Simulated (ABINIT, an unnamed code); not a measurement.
# Excitons of Mg3ZnO4 (Pm-3m): kernels and approximations, part 3 of 3

Aim: the absorption spectrum of Mg3ZnO4 (Pm-3m) with electron-hole interaction, and what each part of the kernel does.

ABINIT 10.8.3 and the unnamed code; PBEsol and many-body steps on it, plane waves. Known limits of the many-body steps: not at the basis limit; d shell near the gap, gap tends to lie low; coarse k mesh; bindings not settled in the k mesh.

So far. Step 7 (Beyond Tamm-Dancoff): The lowest state lies at 4.040 eV, 0.959 eV under the direct gap. Step 8 (Dielectric constant by perturbation theory): The field response gives a mean ε∞ of 3.87, which the model screening below takes as its input.

## (10) Empty states on the mesh, 4×4×4 mesh, 57 bands

This step: DFT, PBEsol, plane waves, norm-conserving pseudopotentials.

run.abi reads:

```
acell 3*1.0 Angstrom
rprim 
  4.280077750000 0.000000000000 0.000000000000
  0.000000000000 4.280077750000 0.000000000000
  0.000000000000 0.000000000000 4.280077750000
ntypat 3
znucl 12 30 8
natom 8
typat 1 1 1 2 3 3 3 3
xred 
  0.000000000000 0.500000000000 0.500000000000
  0.500000000000 0.000000000000 0.500000000000
  0.500000000000 0.500000000000 0.000000000000
  0.000000000000 0.000000000000 0.000000000000
  0.500000000000 0.000000000000 0.000000000000
  0.500000000000 0.500000000000 0.500000000000
  0.000000000000 0.000000000000 0.500000000000
  0.000000000000 0.500000000000 0.000000000000
pp_dirpath "pseudos"
pseudos "Mg.upf, Zn.upf, O.upf"
ecut 38
ngkpt 4 4 4
nshiftk 1
shiftk 0.11 0.21 0.31
kptopt 3
chksymbreak 0
iscf -2
irdden 1
istwfk *1
nband 57
nbdbuf 4
tolwfr 1e-09
nstep 60
prtvol 0
indata_prefix "in"
outdata_prefix "out"
tmpdata_prefix "tmp"
```

Started as:

```console
$ OMP_NUM_THREADS=1 mpirun -n 4 abinit run.abi > log
```

Numbers of over 12 decimals in the logs are rounded to 6 here.

The program printed:

```text
.Version 10.8.3 of ABINIT. v10.8.2 released Aug 2026.

 Symmetries : space group Pm -3 m (#221); Bravais cP (primitive cubic)
[... echo of the input left out ...]
== DATASET  1 ==================================================================
-   mpi_nproc: 4, omp_nthreads: 1 (-1 if OMP is not activated)

--- !DatasetInfo
iteration_state: {dtset: 1, }
dimensions: {natom: 8, nkpt: 64, mband: 57, nsppol: 1, nspinor: 1, nspden: 1, mpw: 5943, }
cutoff_energies: {ecut:  38.0, pawecutdg:  -1.0, }
[...]
0.51415    0.52064    0.52163    0.52212    0.60967    0.60977    0.61018    0.73751
   0.76112    0.76411    0.78793    0.79305    0.79548    0.82308    0.82705    0.82939
   0.89114
 prteigrs : prtvol=0 or 1, do not print more k-points.

== END DATASET(S) ==============================================================
================================================================================

 -outvars: echo values of variables after computation  --------
            nband          57
             nkpt          64
          spgroup         221
 [... the other variables as echoed above ...]

 Calculation completed.
```

Numbers from this step:

```
gap                                                           : 2.415 eV
k of the valence top                                          : -0.4725, -0.4475, 0.0775
k of the conduction bottom                                    : 0.0275, 0.0525, 0.0775
least direct gap                                              : 3.366 eV
k points computed                                             : 64
lowest point of the top converged band, above the valence top : 14.95 eV
```

On this mesh the gap is 2.415 eV.

## (11) Denser, shifted k mesh (4×4×4)

This step: Bethe-Salpeter equation on PBEsol with a scissors shift, plane waves, norm-conserving pseudopotentials.

Edit run.abi of step 10 so:

```diff
@@ -26,10 +26,23 @@
 chksymbreak 0
-iscf -2
+istwfk *1
+occopt 1
+irdwfk 1
+optdriver 99
+bs_calctype 1
+mbpt_sciss 1.907 eV
+bs_loband 24
+nband 41
+bs_exchange_term 1
+bs_coulomb_term 21
+bs_coupling 0
+bs_algorithm 2
+bs_freq_mesh 0 11 0.1 eV
+zcut 0.15 eV
+ecuteps 3
+ecutwfn 19
+inclvkb 2
+mdf_epsinf 3.87
 irdden 1
-istwfk *1
-nband 57
-nbdbuf 4
-tolwfr 1e-09
-nstep 60
-prtvol 0
+bs_haydock_niter 300
+bs_haydock_tol -0.02 0
 indata_prefix "in"
```

The program printed:

```text
.Version 10.8.3 of ABINIT. v10.8.2 released Aug 2026.

 Symmetries : space group Pm -3 m (#221); Bravais cP (primitive cubic)
[... echo of the input left out ...]
== DATASET  1 ==================================================================
-   mpi_nproc: 4, omp_nthreads: 1 (-1 if OMP is not activated)

--- !DatasetInfo
iteration_state: {dtset: 1, }
dimensions: {natom: 8, nkpt: 64, mband: 41, nsppol: 1, nspinor: 1, nspden: 1, mpw: 2106, }
cutoff_energies: {ecut:  19.0, pawecutdg:  -1.0, }
[...]
0.1000   2.7721   0.0014   2.3843   0.0006   2.7239   0.0011
   0.2000   2.7734   0.0027   2.3848   0.0011   2.7250   0.0023
[...]
0.8000   2.8013   0.0115   2.3962   0.0046   2.7480   0.0094
   0.9000   2.8095   0.0131   2.3995   0.0052   2.7546   0.0106

== END DATASET(S) ==============================================================
================================================================================

 -outvars: echo values of variables after computation  --------
           etotal      0.0000000000E+00
            nband          41
             nkpt          64
          spgroup         221
 [... the other variables as echoed above ...]

 Calculation completed.
```

This step gave:

```yaml
direct_gap_of_the_transition_levels: 5.272 eV
transitions_in_the_window: 3584
coulomb_term_of_one_mesh_cell: 0.6177 eV
```

The ε₂ has structure finer than the step of the table below, so its rows give means over 0.25 eV, whole bins alone (the curve runs from 0 to 10.9 eV). Peaks (eV: height): BSE 4.700: 2.43, 6.400: 4.27, 9.100: 3.57; no electron-hole interaction 5.300: 1.06, 8.300: 3.57; Kohn-Sham, no shift 3.400: 1.05, 6.400: 3.56, 8.900: 3.76, 10.800: 3.11.

Mean over the three Cartesian directions of q; broadening 0.15 eV; transition window only. Limits: finite bands, cutoff and mesh; d shell near the gap, gap tends to lie low; exciton not shown settled in the k mesh. The ε₂ by photon energy; means over each step:

| photon energy (eV) | BSE | no electron-hole interaction | Kohn-Sham, no shift |
| --- | --- | --- | --- |
| 0.25 | 0.00283 | 0.00141 | 0.00344 |
| 0.50 | 0.00572 | 0.00284 | 0.00698 |
| 0.75 | 0.00875 | 0.00429 | 0.0107 |
| 1.00 | 0.0120 | 0.00583 | 0.0149 |
| 1.25 | 0.0155 | 0.00744 | 0.0196 |
| 1.50 | 0.0193 | 0.00916 | 0.0251 |
| 1.75 | 0.0238 | 0.0110 | 0.0320 |
| 2.00 | 0.0289 | 0.0131 | 0.0410 |
| 2.25 | 0.0349 | 0.0154 | 0.0537 |
| 2.50 | 0.0424 | 0.0180 | 0.0739 |
| 2.75 | 0.0518 | 0.0210 | 0.113 |
| 3.00 | 0.0643 | 0.0245 | 0.224 |
| 3.25 | 0.0814 | 0.0289 | 0.665 |
| 3.50 | 0.107 | 0.0342 | 0.845 |
| 3.75 | 0.149 | 0.0412 | 0.602 |
| 4.00 | 0.233 | 0.0509 | 0.825 |
| 4.25 | 0.460 | 0.0653 | 0.992 |
| 4.50 | 1.40 | 0.0900 | 1.28 |
| 4.75 | 2.18 | 0.144 | 1.42 |
| 5.00 | 1.57 | 0.334 | 1.71 |
| 5.25 | 1.99 | 0.854 | 2.14 |
| 5.50 | 2.77 | 0.730 | 2.43 |
| 5.75 | 3.32 | 0.646 | 2.43 |
| 6.00 | 3.35 | 0.900 | 2.30 |
| 6.25 | 3.92 | 1.09 | 3.12 |
| 6.50 | 4.01 | 1.36 | 3.18 |
| 6.75 | 3.44 | 1.47 | 2.56 |
| 7.00 | 2.80 | 1.92 | 2.46 |
| 7.25 | 2.97 | 2.22 | 2.24 |
| 7.50 | 2.62 | 2.53 | 2.22 |
| 7.75 | 1.94 | 2.31 | 2.29 |
| 8.00 | 2.06 | 2.50 | 2.53 |
| 8.25 | 2.57 | 3.37 | 3.09 |
| 8.50 | 2.69 | 2.88 | 3.52 |
| 8.75 | 3.04 | 2.52 | 3.61 |
| 9.00 | 3.45 | 2.39 | 3.63 |
| 9.25 | 2.90 | 2.20 | 2.80 |
| 9.50 | 2.08 | 2.26 | 2.17 |
| 9.75 | 1.65 | 2.33 | 1.98 |
| 10.00 | 1.46 | 2.73 | 2.04 |
| 10.25 | 1.35 | 3.30 | 2.17 |
| 10.50 | 1.21 | 3.56 | 2.51 |
| 10.75 | 1.17 | 3.68 | 2.96 |

## (12) Empty states on the mesh, 4×4×4 mesh, 57 bands

This step: DFT, PBEsol, plane waves, norm-conserving pseudopotentials.

Edit run.abi of step 11 so:

```diff
@@ -26,23 +26,10 @@
 chksymbreak 0
+iscf -2
+irdden 1
 istwfk *1
-occopt 1
-irdwfk 1
-optdriver 99
-bs_calctype 1
-mbpt_sciss 1.907 eV
-bs_loband 24
-nband 41
-bs_exchange_term 1
-bs_coulomb_term 21
-bs_coupling 0
-bs_algorithm 2
-bs_freq_mesh 0 11 0.1 eV
-zcut 0.15 eV
-ecuteps 3
-ecutwfn 19
-inclvkb 2
-mdf_epsinf 3.87
-irdden 1
-bs_haydock_niter 300
-bs_haydock_tol -0.02 0
+nband 57
+nbdbuf 4
+tolwfr 1e-09
+nstep 60
+prtvol 0
 indata_prefix "in"
```

The program printed:

```text
.Version 10.8.3 of ABINIT. v10.8.2 released Aug 2026.

 Symmetries : space group Pm -3 m (#221); Bravais cP (primitive cubic)
[... echo of the input left out ...]
== DATASET  1 ==================================================================
-   mpi_nproc: 4, omp_nthreads: 1 (-1 if OMP is not activated)

--- !DatasetInfo
iteration_state: {dtset: 1, }
dimensions: {natom: 8, nkpt: 64, mband: 57, nsppol: 1, nspinor: 1, nspden: 1, mpw: 5943, }
cutoff_energies: {ecut:  38.0, pawecutdg:  -1.0, }
[...]
0.51415    0.52064    0.52163    0.52212    0.60967    0.60977    0.61018    0.73751
   0.76112    0.76411    0.78793    0.79305    0.79548    0.82308    0.82705    0.82939
   0.89114
 prteigrs : prtvol=0 or 1, do not print more k-points.

== END DATASET(S) ==============================================================
================================================================================

 -outvars: echo values of variables after computation  --------
            nband          57
             nkpt          64
          spgroup         221
 [... the other variables as echoed above ...]

 Calculation completed.
```

This step gave:

* gap: 2.415 eV
* k of the valence top: -0.4725, -0.4475, 0.0775
* k of the conduction bottom: 0.0275, 0.0525, 0.0775
* least direct gap: 3.366 eV
* k points computed: 64
* lowest point of the top converged band, above the valence top: 14.95 eV

On this mesh the gap is 2.415 eV.

## (13) Denser, shifted k mesh (4×4×4)

This step: Bethe-Salpeter equation on PBEsol with a scissors shift, plane waves, norm-conserving pseudopotentials.

Edit run.abi of step 12 so:

```diff
@@ -26,10 +26,23 @@
 chksymbreak 0
-iscf -2
+istwfk *1
+occopt 1
+irdwfk 1
+optdriver 99
+bs_calctype 1
+mbpt_sciss 1.907 eV
+bs_loband 24
+nband 41
+bs_exchange_term 1
+bs_coulomb_term 21
+bs_coupling 0
+bs_algorithm 2
+bs_freq_mesh 0 11 0.1 eV
+zcut 0.15 eV
+ecuteps 3
+ecutwfn 19
+inclvkb 2
+mdf_epsinf 3.87
 irdden 1
-istwfk *1
-nband 57
-nbdbuf 4
-tolwfr 1e-09
-nstep 60
-prtvol 0
+bs_haydock_niter 300
+bs_haydock_tol -0.02 0
 indata_prefix "in"
```

The program printed:

```text
.Version 10.8.3 of ABINIT. v10.8.2 released Aug 2026.

 Symmetries : space group Pm -3 m (#221); Bravais cP (primitive cubic)
[... echo of the input left out ...]
== DATASET  1 ==================================================================
-   mpi_nproc: 4, omp_nthreads: 1 (-1 if OMP is not activated)

--- !DatasetInfo
iteration_state: {dtset: 1, }
dimensions: {natom: 8, nkpt: 64, mband: 41, nsppol: 1, nspinor: 1, nspden: 1, mpw: 2106, }
cutoff_energies: {ecut:  19.0, pawecutdg:  -1.0, }
[...]
0.1000   2.7721   0.0014   2.3843   0.0006   2.7239   0.0011
   0.2000   2.7734   0.0027   2.3848   0.0011   2.7250   0.0023
[...]
0.8000   2.8013   0.0115   2.3962   0.0046   2.7480   0.0094
   0.9000   2.8095   0.0131   2.3995   0.0052   2.7546   0.0106

== END DATASET(S) ==============================================================
================================================================================

 -outvars: echo values of variables after computation  --------
           etotal      0.0000000000E+00
            nband          41
             nkpt          64
          spgroup         221
 [... the other variables as echoed above ...]

 Calculation completed.
```

Numbers from this step:

```yaml
direct_gap_of_the_transition_levels: 5.272 eV
transitions_in_the_window: 3584
coulomb_term_of_one_mesh_cell: 0.6177 eV
```

## (14) Negative scissors

Edit run.abi of step 13 so:

```diff
@@ -21,6 +21,6 @@
 ecut 38
-ngkpt 4 4 4
+ngkpt 2 2 2
 nshiftk 1
-shiftk 0.11 0.21 0.31
-kptopt 3
+shiftk 0 0 0
+kptopt 1
 chksymbreak 0
@@ -31,18 +31,15 @@
 bs_calctype 1
-mbpt_sciss 1.907 eV
-bs_loband 24
-nband 41
+mbpt_sciss -3.0 eV
+bs_loband 30
+nband 39
 bs_exchange_term 1
-bs_coulomb_term 21
+bs_coulomb_term 11
 bs_coupling 0
-bs_algorithm 2
-bs_freq_mesh 0 11 0.1 eV
+bs_algorithm 1
+bs_freq_mesh 0 3 0.05 eV
 zcut 0.15 eV
-ecuteps 3
+ecuteps 3.6
 ecutwfn 19
 inclvkb 2
-mdf_epsinf 3.87
-irdden 1
-bs_haydock_niter 300
-bs_haydock_tol -0.02 0
+irdscr 1
 indata_prefix "in"
```

The program printed:

```text
.Version 10.8.3 of ABINIT. v10.8.2 released Aug 2026.

 Symmetries : space group Pm -3 m (#221); Bravais cP (primitive cubic)
================================================================================
 Values of the parameters that define the memory need of the present run
     intxc =       0    ionmov =       0      iscf =       7    lmnmax =       6
     lnmax =       6     mgfft =      32  mpssoang =       3    mqgrid =    3001
     natom =       8  nloc_mem =       1    nspden =       1   nspinor =       1
    nsppol =       1      nsym =      48    n1xccc =    2501    ntypat =       3
    occopt =       1   xclevel =       2
-    mband =          39        mffmem =           1         mkmem =           1
       mpw =        2176          nfft =       32768          nkpt =           4
================================================================================
  Rough estimation (10% accuracy) of disk space for files :
================================================================================

--------------------------------------------------------------------------------
------------- Echo of variables that govern the present computation ------------
--------------------------------------------------------------------------------
 -outvars: echo values of preprocessed input variables --------
            acell      1.8897261259E+00  1.8897261259E+00  1.8897261259E+00 Bohr

     bs_algorithm           1
     bs_freq_mesh      0.00000000E+00  1.10247967E-01  1.83746611E-03 Hartree
        bs_loband          30
      chksymbreak           0
             ecut      1.90000000E+01 Hartree
          ecuteps      3.60000000E+00 Hartree
          ecutwfn      1.90000000E+01 Hartree
-          fftalg         312
           irdscr           1
[...]
q = (  0.000000  1.287273  0.000000) [r.l.u.]
 q = (  0.000000  0.000000  1.287273) [r.l.u.]
 q = (  1.287273  0.000000  0.000000) [r.l.u.]
 q = (  0.000000  1.287273  0.000000) [r.l.u.]
 q = (  0.000000  0.000000  1.287273) [r.l.u.]
 Number of electrons calculated from density =   73.7160; Expected =   74.0000
 average of density, n =  0.139319
 r_s =    1.1966
 omega_plasma =   36.0048 [eV]

. Writing resonant excitonic Hamiltonian on file out_BSR; file size=   0.00 [Gb].
 Direct diagonalization of the resonant excitonic Hamiltonian, Matrix size= 128
. Using LAPACK sequential version.
 Excitonic eigenvalues in eV up to n=   32
  -0.86354  -0.86312  -0.86202   0.37249   0.37392   0.37471   0.55984   0.56236
   2.04174   2.07322   2.10396   2.11869   2.81853   2.82127   2.82494   2.82905
   2.83149   2.83282   2.83313   2.83364   2.83416   3.12897   3.14597   3.15188
   3.20598   3.20918   3.21307   3.21475   3.47212   3.47585   3.47834   3.48503

 First excitonic eigenvalue=   -0.86 [eV]
 Last  excitonic eigenvalue=    6.86 [eV]

 GW  direct gap       0.00  0.00 [eV]
 EXC direct gap       0.37  0.00 [eV]
 EXC binding energy  -0.37  0.00 [eV]

 Excitonic eigenvalues up to the GW energy gap [eV]

 Macroscopic dielectric function:
 omega [eV] <KS_RPA_nlf>  <GW_RPA_nlf>  <BSE>
   0.0000   2.8731   0.0000  12.5192   0.0000  -1.3325   0.0000
   0.0500   2.8734   0.0020  11.0145   4.5437  -1.3419  -0.0607
   0.1000   2.8744   0.0039   7.3025   7.0221  -1.3705  -0.1227
[...]
0.4000   2.8942   0.0162   1.1235   1.2305  -2.0954  -0.5853
   0.4500   2.8999   0.0184   1.3046   0.9106  -2.4182  -0.6906

 Writing KS-RPA macroscopic dielectric function without local fields to file: out_RPA_NLF_MDF
 Writing GW-RPA macroscopic dielectric function without local fields to file: out_GW_NLF_MDF
 Writing EXC Macroscopic dielectric function to file: out_EXC_MDF

--- !ERROR
message: |
    The integral of the imaginary of dielectric function is negative !!!

--- !ERROR
message: |
    The integral of the imaginary of dielectric function is negative !!!

--- from the log ---
The integral of the imaginary of dielectric function is negative !!!
```

The run stopped with an error.

The program's words: The integral of the imaginary of dielectric function is negative !!!

The fault put into this input: negative scissors.

## (15) The runs together

| run | mesh | transitions | broadening (eV) | direct gap (eV) | lowest state (eV) | binding (eV) | mesh cell's term (eV) | tallest peak (eV) | height |
| --- | --- | --- | --- | --- | --- | --- | --- | --- | --- |
| excitons | 2×2×2 | 448 | 0.15 | 4.999 | 4.035 | 0.964 | 1.080 | 4.00 | 13.4 |
| triplet (no exchange term) | 2×2×2 | 144 | 0.15 | 4.999 | 3.994 | 1.005 | 1.080 | - | - |
| beyond Tamm-Dancoff | 2×2×2 | 144 | 0.15 | 4.999 | 4.040 | 0.959 | 1.080 | 4.05 | 13.0 |
| model screening | 2×2×2 | 448 | 0.15 | 4.999 | - | - | 1.235 | 3.90 | 13.8 |
| denser, shifted k mesh (4×4×4) | 4×4×4 | 3584 | 0.15 | 5.272 | - | - | 0.618 | 6.40 | 4.27 |
| denser, shifted k mesh (4×4×4) | 4×4×4 | 3584 | 0.15 | 5.272 | - | - | 0.618 | 6.40 | 4.27 |

## (16) What came out

```yaml
excitons: lowest state 4.035 eV (not settled in the k mesh)
triplet_no_exchange_term: lowest state 3.994 eV (not settled in the k mesh)
beyond_tamm_dancoff: lowest state 4.040 eV (not settled in the k mesh)
model_screening: tallest peak 3.9 eV
denser_shifted_k_mesh_4x4x4: tallest peak 6.4 eV
denser_shifted_k_mesh_4x4x4: tallest peak 6.4 eV
```

In words: On the 2×2×2 mesh the lowest exciton lies at 4.035 eV, 0.964 eV below the direct gap; one cell of the mesh carries a screened Coulomb term of 1.08 eV, so this binding is not shown settled. Triplet (no exchange term), against «excitons (2×2×2)»: the lowest state moves by −0.042 eV (keys changed: bs_loband, nband, bs_exchange_term and bs_freq_mesh). Triplets are dark. Beyond Tamm-Dancoff, against «excitons (2×2×2)»: the lowest state stays within 0.01 eV (keys changed: bs_loband, nband, bs_coupling and bs_freq_mesh). Model screening, against «excitons (2×2×2)»: the tallest peak goes from 4.00 eV to 3.90 eV (keys changed: bs_coulomb_term, bs_algorithm, irdscr, mdf_epsinf, irdden, bs_haydock_niter and bs_haydock_tol). Denser, shifted k mesh (4×4×4), against «model screening (2×2×2)»: the tallest peak goes from 3.90 eV to 6.40 eV (keys changed: ngkpt, shiftk, kptopt and ecuteps). Denser, shifted k mesh (4×4×4), against «denser, shifted k mesh (4×4×4)»: the tallest peak stays. For «beyond Tamm-Dancoff» the program prints the energy to 0.01 eV alone, so further digits and smaller shifts mean nothing. A rigid shift treats all transitions alike. In the G0W0 table the openings from the upper filled bands to the empty bands at the same k run from +1.82 to +2.15 eV (median +2.06), where the shift is +1.91 eV, so peaks stand off by such differences. Lines within a few meV of each other can be one level split by numerical noise, or distinct levels. Screening is static and electronic alone, and only transitions inside the band window count. The 2×2×2 mesh is coarse for this cell, which bears on the long-range parts of exchange and screening. A d shell, filled or nearly so, lies near the gap. One-shot GW converges very slowly in bands there, not always from below, and on a semilocal start the gap tends to come out low; starts rich in exact exchange can overshoot instead.

[Paths, hosts, dates, memory and timing lines, banners, echoed tables and standing remarks are left out of the program output.]

[Logs are printed without paths, hosts, clocks, repeated set-up lines and the standing remarks that a program may print on its own settings, such as how far it seeks lower states.]

[Runs of the session that timed out or met a known fault of the program may be left out.]

[Hosts, paths, dates, database ids (printed as entryN), source tags and the programs' standing remarks are cut or masked in the printed files.]

[G0W0 gaps are taken among the corrected bands and points alone; a level outside them can change the order at an edge.]

[Where the unnamed code stands beside ABINIT at settings called matched, ABINIT's density can come from a denser mesh and the files from another edition; pairs whose starting gaps differed by over 0.03 eV were left out, so agreement reads better than it is.]
